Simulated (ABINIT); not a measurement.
# PbI2 (P-3m1): making up for missing bands

Wanted: gap and time of PbI2 (P-3m1) with truncated and completed band sums.

Calculated with ABINIT 10.8.3; PBE and many-body steps on it, plane waves.

## 1. Starting point

The structure is trigonal, space group P-3m1 (No. 164). Conventional cell: a = 4.555 Å, b = 4.555 Å, c = 6.977 Å, α = 90.00°, β = 90.00°, γ = 120.00°. Nearest to Pb lie 6 I at 3.21 Å. Nearest to I lie 3 Pb at 3.21 Å. Farther neighbours and most contacts between anions are not listed.

The cell and positions come from the Crystallography Open Database and are kept as given unless a step says otherwise. Spin-orbit coupling is left out unless a step names it.

## 2. Empty states on the mesh, 3×3×2 mesh, 184 bands

This step: ABINIT 10.8.3; DFT, PBE, plane waves, norm-conserving pseudopotentials.

The sums over transitions need many empty states on a uniform mesh; this step solves for them.

Input file run.abi:

```
acell 3*1.0 Angstrom
rprim 
  4.554999999978 0.000000000005 0.000000000000
  -2.277499999993 3.944745714217 0.000000000000
  0.000000000000 0.000000000000 6.977000000000
ntypat 2
znucl 82 53
natom 3
typat 1 2 2
xred 
  0.000000000000 0.000000000000 0.000000000000
  0.333333333333 0.666666666667 0.265000000000
  0.666666666667 0.333333333333 0.735000000000
pp_dirpath "pseudos"
pseudos "Pb.upf, I.upf"
ecut 34
ngkpt 3 3 2
nshiftk 1
shiftk 0 0 0
kptopt 1
chksymbreak 0
iscf -2
irdden 1
istwfk *1
nband 184
nbdbuf 16
tolwfr 1e-09
nstep 60
prtvol 0
indata_prefix "in"
outdata_prefix "out"
tmpdata_prefix "tmp"
```

Started as:

```
$ OMP_NUM_THREADS=1 mpirun -n 4 abinit run.abi > log
```

Numbers of over 12 decimals in the logs are rounded to 6 here.

The log of the run:

```text
.Version 10.8.3 of ABINIT. v10.8.2 released Aug 2026.

 Symmetries : space group P-3 m 1 (#164); Bravais hP (primitive hexag.)
[... echo of the input left out ...]
== DATASET  1 ==================================================================
-   mpi_nproc: 4, omp_nthreads: 1 (-1 if OMP is not activated)

--- !DatasetInfo
iteration_state: {dtset: 1, }
dimensions: {natom: 3, nkpt: 6, mband: 184, nsppol: 1, nspinor: 1, nspden: 1, mpw: 8051, }
cutoff_energies: {ecut:  34.0, pawecutdg:  -1.0, }
[...]
2.12904    2.13631    2.13631    2.18482    2.18482    2.19967    2.19967    2.20526
   2.20526    2.23108    2.24352    2.27998    2.31585    2.31625    2.31698    2.33050
 prteigrs : prtvol=0 or 1, do not print more k-points.

== END DATASET(S) ==============================================================
================================================================================

 -outvars: echo values of variables after computation  --------
            nband         184
             nkpt           6
          spgroup         164
 [... the other variables as echoed above ...]

 Calculation completed.
```

The job ended after 2.5 min (4 MPI ranks of Arm Neoverse V1, shared host; peak memory 0.47 GiB; 9.7 min of CPU time).

Numbers from this step:

```yaml
gap: 2.234 eV
k_of_the_valence_top: 0, 0, 0.5
k_of_the_conduction_bottom: 0, 0, 0.5
least_direct_gap: 2.234 eV
k_points_computed: 6
lowest_point_of_the_top_converged_band_above_the_valence_top: 52.3068 eV
```

On this mesh the gap is 2.234 eV.

The density comes from a self-consistent run that is not shown.

## 3. Screening, 3×3×2 mesh, 168 bands, screening to 122.5 eV

The RPA dielectric matrix is built and inverted for each q.

This step: RPA screening on PBE, plane waves, norm-conserving pseudopotentials.

run.abi: that of step 2 with these lines changed.

```diff
@@ -21,10 +21,11 @@
 chksymbreak 0
-iscf -2
-irdden 1
 istwfk *1
-nband 184
-nbdbuf 16
-tolwfr 1e-09
-nstep 60
-prtvol 0
+occopt 1
+irdwfk 1
+optdriver 3
+nband 168
+ecuteps 4.5
+inclvkb 2
+awtr 1
+symchi 1
 indata_prefix "in"
```

The log of the run:

```text
.Version 10.8.3 of ABINIT. v10.8.2 released Aug 2026.

 Symmetries : space group P-3 m 1 (#164); Bravais hP (primitive hexag.)
[... echo of the input left out ...]
== DATASET  1 ==================================================================
-   mpi_nproc: 4, omp_nthreads: 1 (-1 if OMP is not activated)

--- !DatasetInfo
iteration_state: {dtset: 1, }
dimensions: {natom: 3, nkpt: 6, mband: 168, nsppol: 1, nspinor: 1, nspden: 1, mpw: 8051, }
cutoff_energies: {ecut:  34.0, pawecutdg:  -1.0, }
electrons: {nelect:   7.20000000E+01, charge:   0.00000000E+00, occopt:   1.00000000E+00, tsmear:   1.00000000E-02, }

 SCREENING: Calculation of the susceptibility and dielectric matrices

 Based on a program developped by R.W. Godby, V. Olevano, G. Onida, and L. Reining.
 Incorporated in ABINIT by V. Olevano, G.-M. Rignanese, and M. Torrent.
.Using double precision arithmetic ; gwpc =  8

[... cell and pseudopotentials left out ...]
--------------------------------------------------------------------------------

 ==== K-mesh for the wavefunctions ====
 Number of points in the irreducible wedge :     6
[... list of points left out ...]
 Together with 12 symmetry operations and time-reversal symmetry
 yields    18 points in the full Brillouin Zone.

 ==== Q-mesh for the screening function ====
 Number of points in the irreducible wedge :     6
[... list of points left out ...]
 Together with 12 symmetry operations and time-reversal symmetry
 yields    18 points in the full Brillouin Zone.

 setmesh: FFT mesh size selected  =    27x   27x   48
          total number of points  =        34992

 vcoul_init : cutoff-mode = AUXILIARY_FUNCTION
 q-points for optical limit:   1
     1)      0.000010    0.000020    0.000030

- screening: taking advantage of time-reversal symmetry
- Maximum band index for partially occupied states nbvw = 36
- Remaining bands to be divided among processors   nbcw = 132
- Number of bands treated by each node ~33

 Number of electrons calculated from density =   72.0000; Expected =   72.0000
 average of density, n =  0.085106
 r_s =    1.4103
 omega_plasma =   28.1407 [eV]

 calculating chi0 at frequencies [eV] :
  1    0.000000E+00    0.000000E+00
  2    0.000000E+00    2.814074E+01

--------------------------------------------------------------------------------
  q-point number  1        q = ( 0.000000, 0.000000, 0.000000) [r.l.u.]
--------------------------------------------------------------------------------
[... chi0 elements left out ...]
 For q-point:  0.000010 0.000020 0.000030
  dielectric constant =   6.0870
  dielectric constant without local fields =   7.5529

  Average fulfillment of the sum rule on Im[epsilon] for q-point    1 :     61.25  [%]
[... wings left out ...]
  q-point number  2        q = ( 0.333333, 0.000000, 0.000000) [r.l.u.]
--------------------------------------------------------------------------------
[... chi0 elements left out ...]
  Average fulfillment of the sum rule on Im[epsilon] for q-point    2 :     66.34  [%]

 [... 4 further q-points ...]
```

Elapsed: 2.1 min, on 4 MPI ranks; peak memory 1.6 GiB; 8 min of CPU time.

Numbers from this step:

```
ε∞ with local fields, on this mesh, along the program's q direction : 6.087
the same without local fields                                       : 7.553
plasma frequency                                                    : 28.14 eV
plane waves in the screening matrix                                 : 391
```

Local fields lower ε∞ by 19 %. On a Γ-centred mesh this coarse the value itself is usually too large, while a short band sum pulls it down.

## 4. 168 bands

The self-energy is evaluated for the states that the input lists, and the levels follow from it, in one-shot runs by the linearised quasiparticle equation.

This step: G0W0 on PBE, plane waves, norm-conserving pseudopotentials.

run.abi: that of step 3 with these lines changed.

```diff
@@ -24,8 +24,17 @@
 irdwfk 1
-optdriver 3
+optdriver 4
 nband 168
+gwcalctyp 0
+ecutsigx 34
+symsigma 1
+nkptgw 2
+kptgw 
+  0.0000000000 0.0000000000 0.5000000000
+  0.0000000000 0.0000000000 0.0000000000
+bdgw 
+  34 39
+  34 39
 ecuteps 4.5
-inclvkb 2
-awtr 1
-symchi 1
+irdscr 1
+ppmodel 1
 indata_prefix "in"
```

The log of the run:

```text
.Version 10.8.3 of ABINIT. v10.8.2 released Aug 2026.

 Symmetries : space group P-3 m 1 (#164); Bravais hP (primitive hexag.)
[... echo of the input left out ...]
== DATASET  1 ==================================================================
-   mpi_nproc: 4, omp_nthreads: 1 (-1 if OMP is not activated)

--- !DatasetInfo
iteration_state: {dtset: 1, }
dimensions: {natom: 3, nkpt: 6, mband: 168, nsppol: 1, nspinor: 1, nspden: 1, mpw: 8051, }
cutoff_energies: {ecut:  34.0, pawecutdg:  -1.0, }
electrons: {nelect:   7.20000000E+01, charge:   0.00000000E+00, occopt:   1.00000000E+00, tsmear:   1.00000000E-02, }

 SIGMA: Calculation of the GW corrections

 Based on a program developped by R.W. Godby, V. Olevano, G. Onida, and L. Reining.
 Incorporated in ABINIT by V. Olevano, G.-M. Rignanese, and M. Torrent.
.Using double precision arithmetic ; gwpc =  8

[... cell and pseudopotentials left out ...]
--------------------------------------------------------------------------------

 ==== K-mesh for the wavefunctions ====
 Number of points in the irreducible wedge :     6
[... list of points left out ...]
 Together with 12 symmetry operations and time-reversal symmetry
 yields    18 points in the full Brillouin Zone.

 ==== Q-mesh for screening function ====
 Number of points in the irreducible wedge :     6
[... list of points left out ...]
 Together with 12 symmetry operations and time-reversal symmetry
 yields    18 points in the full Brillouin Zone.

 vcoul_init : cutoff-mode = AUXILIARY_FUNCTION
 q-points for optical limit:   1
     1)      0.000010    0.000020    0.000030
 setmesh: FFT mesh size selected  =    40x   40x   72
          total number of points  =       115200

 Number of electrons calculated from density =   72.0000; Expected =   72.0000
 average of density, n =  0.085106
 r_s =    1.4103
 omega_plasma =   28.1407 [eV]

 === KS Band Gaps ===
  >>>> For spin  1
   Minimum direct gap =   2.2338 [eV], located at k-point      :   0.0000  0.0000  0.5000
   Fundamental gap    =   2.2338 [eV], Top of valence bands at :   0.0000  0.0000  0.5000
                                       Bottom of conduction at :   0.0000  0.0000  0.5000
 SIGMA fundamental parameters:
 PLASMON POLE MODEL  1
 number of plane-waves for SigmaX                 8051
 number of plane-waves for SigmaC and W            391
 number of plane-waves for wavefunctions          8051
 number of bands                                   168
 number of independent spin polarizations            1
 number of spinorial components                      1
 number of k-points in IBZ                           6
 number of q-points in IBZ                           6
 number of symmetry operations                      12
 number of k-points in BZ                           18
 number of q-points in BZ                           18
 number of frequencies for dSigma/dE                 9
 frequency step for dSigma/dE [eV]                0.25
 number of omega for Sigma on real axis              0
 max omega for Sigma on real axis  [eV]           0.00
 zcut for avoiding poles [eV]                     0.10

 EPSILON^-1 parameters (SCR file):
 dimension of the eps^-1 matrix on file            391
 dimension of the eps^-1 matrix used               391
 number of plane-waves for wavefunctions          8051
 number of bands                                   168
 number of q-points in IBZ                           6
 number of frequencies                               2
 number of real frequencies                          1
 number of imag frequencies                          1

 matrix elements of self-energy operator (all in [eV])

 Perturbative Calculation

--- !SelfEnergy_ee
iteration_state: {dtset: 1, }
kpoint     : [   0.000,    0.000,    0.500, ]
spin       : 1
KS_gap     :    2.234
QP_gap     :    3.023
Delta_QP_KS:    0.789
data: !SigmaeeData |
     Band     E0 <VxcDFT>   SigX SigC(E0)      Z dSigC/dE  Sig(E)    E-E0       E
       34   3.214 -13.619 -16.284   1.969   0.797  -0.254 -14.174  -0.555   2.659
       35   3.214 -13.619 -16.284   1.969   0.797  -0.254 -14.174  -0.555   2.659
       36   3.966 -13.941 -15.803   1.401   0.805  -0.243 -14.312  -0.371   3.595
       37   6.200  -9.978  -6.277  -3.195   0.826  -0.211  -9.560   0.418   6.618
       38   7.163 -10.948  -7.106  -3.149   0.820  -0.219 -10.380   0.568   7.731
       39   7.163 -10.948  -7.106  -3.149   0.820  -0.219 -10.380   0.568   7.731

--- !SelfEnergy_ee
iteration_state: {dtset: 1, }
kpoint     : [   0.000,    0.000,    0.000, ]
spin       : 1
KS_gap     :    3.192
QP_gap     :    4.126
Delta_QP_KS:    0.935
data: !SigmaeeData |
     Band     E0 <VxcDFT>   SigX SigC(E0)      Z dSigC/dE  Sig(E)    E-E0       E
[...]
37   6.445 -10.167  -6.467  -3.161   0.823  -0.215  -9.723   0.444   6.889
       38   7.346 -11.220  -7.300  -3.186   0.819  -0.222 -10.619   0.601   7.948
       39   7.346 -11.220  -7.300  -3.186   0.819  -0.222 -10.619   0.601   7.948

== END DATASET(S) ==============================================================
================================================================================

 -outvars: echo values of variables after computation  --------
           etotal      0.0000000000E+00
            nband         168
             nkpt           6
          spgroup         164
 [... the other variables as echoed above ...]

 Calculation completed.
```

Run time: 30 s. Hardware: 4 MPI ranks; peak memory 1.2 GiB; 1.9 min of CPU time.

This step gave:

* G0W0 gap on the points computed: 3.023 eV
* starting gap on the mesh: 2.234 eV
* k of the valence top: 0, 0, 0.5
* k of the conduction bottom: 0, 0, 0.5
* Z at the valence top: 0.805
* Z at the conduction bottom: 0.826
* least direct G0W0 gap on the computed points: 3.023 eV

The gap on the mesh goes from 2.23 eV to 3.02 eV, a correction of +0.79 eV.

## 5. Screening, 3×3×2 mesh, 47 bands, screening to 122.5 eV

This step: RPA screening on PBE, plane waves, norm-conserving pseudopotentials.

run.abi: that of step 4 with these lines changed.

```diff
@@ -24,17 +24,8 @@
 irdwfk 1
-optdriver 4
-nband 168
-gwcalctyp 0
-ecutsigx 34
-symsigma 1
-nkptgw 2
-kptgw 
-  0.0000000000 0.0000000000 0.5000000000
-  0.0000000000 0.0000000000 0.0000000000
-bdgw 
-  34 39
-  34 39
+optdriver 3
+nband 47
 ecuteps 4.5
-irdscr 1
-ppmodel 1
+inclvkb 2
+awtr 1
+symchi 1
 indata_prefix "in"
```

The log of the run:

```text
.Version 10.8.3 of ABINIT. v10.8.2 released Aug 2026.

 Symmetries : space group P-3 m 1 (#164); Bravais hP (primitive hexag.)
[... echo of the input left out ...]
== DATASET  1 ==================================================================
-   mpi_nproc: 4, omp_nthreads: 1 (-1 if OMP is not activated)

--- !DatasetInfo
iteration_state: {dtset: 1, }
dimensions: {natom: 3, nkpt: 6, mband: 47, nsppol: 1, nspinor: 1, nspden: 1, mpw: 8051, }
cutoff_energies: {ecut:  34.0, pawecutdg:  -1.0, }
electrons: {nelect:   7.20000000E+01, charge:   0.00000000E+00, occopt:   1.00000000E+00, tsmear:   1.00000000E-02, }

 SCREENING: Calculation of the susceptibility and dielectric matrices

 Based on a program developped by R.W. Godby, V. Olevano, G. Onida, and L. Reining.
 Incorporated in ABINIT by V. Olevano, G.-M. Rignanese, and M. Torrent.
.Using double precision arithmetic ; gwpc =  8

[... cell and pseudopotentials left out ...]
--------------------------------------------------------------------------------

 ==== K-mesh for the wavefunctions ====
 Number of points in the irreducible wedge :     6
[... list of points left out ...]
 Together with 12 symmetry operations and time-reversal symmetry
 yields    18 points in the full Brillouin Zone.

 ==== Q-mesh for the screening function ====
 Number of points in the irreducible wedge :     6
[... list of points left out ...]
 Together with 12 symmetry operations and time-reversal symmetry
 yields    18 points in the full Brillouin Zone.

 setmesh: FFT mesh size selected  =    27x   27x   48
          total number of points  =        34992

 vcoul_init : cutoff-mode = AUXILIARY_FUNCTION
 q-points for optical limit:   1
     1)      0.000010    0.000020    0.000030

- screening: taking advantage of time-reversal symmetry
- Maximum band index for partially occupied states nbvw = 36
- Remaining bands to be divided among processors   nbcw = 11
- Number of bands treated by each node ~2

 Number of electrons calculated from density =   72.0000; Expected =   72.0000
 average of density, n =  0.085106
 r_s =    1.4103
 omega_plasma =   28.1407 [eV]

 calculating chi0 at frequencies [eV] :
  1    0.000000E+00    0.000000E+00
  2    0.000000E+00    2.814074E+01

--------------------------------------------------------------------------------
  q-point number  1        q = ( 0.000000, 0.000000, 0.000000) [r.l.u.]
--------------------------------------------------------------------------------
[... chi0 elements left out ...]
 For q-point:  0.000010 0.000020 0.000030
  dielectric constant =   5.9673
  dielectric constant without local fields =   7.2799

  Average fulfillment of the sum rule on Im[epsilon] for q-point    1 :     10.47  [%]
[... wings left out ...]
  q-point number  2        q = ( 0.333333, 0.000000, 0.000000) [r.l.u.]
--------------------------------------------------------------------------------
[... chi0 elements left out ...]
  Average fulfillment of the sum rule on Im[epsilon] for q-point    2 :     15.22  [%]

 [... 4 further q-points ...]
```

It took 16 s on 4 MPI ranks; peak memory 1 GiB.

Numbers from this step:

```yaml
eps_infinity_with_local_fields_on_this_mesh_along_the_program_s_q_direction: 5.967
the_same_without_local_fields: 7.280
plasma_frequency: 28.14 eV
plane_waves_in_the_screening_matrix: 391
```

(Continued in part 2 of 2.)

[Paths, hosts, dates, memory and timing lines, banners, echoed tables and standing remarks are left out of the program output.]

[Logs are printed without paths, hosts, clocks, repeated set-up lines and the standing remarks that a program may print on its own settings, such as how far it seeks lower states.]

[Runs of the session that timed out or met a known fault of the program may be left out.]

[Hosts, paths, dates, database ids (printed as entryN), source tags and the programs' standing remarks are cut or masked in the printed files.]

[G0W0 gaps are taken among the corrected bands and points alone; a level outside them can change the order at an edge.]

[Where the unnamed code stands beside ABINIT at settings called matched, ABINIT's density can come from a denser mesh and the files from another edition; pairs whose starting gaps differed by over 0.03 eV were left out, so agreement reads better than it is.]
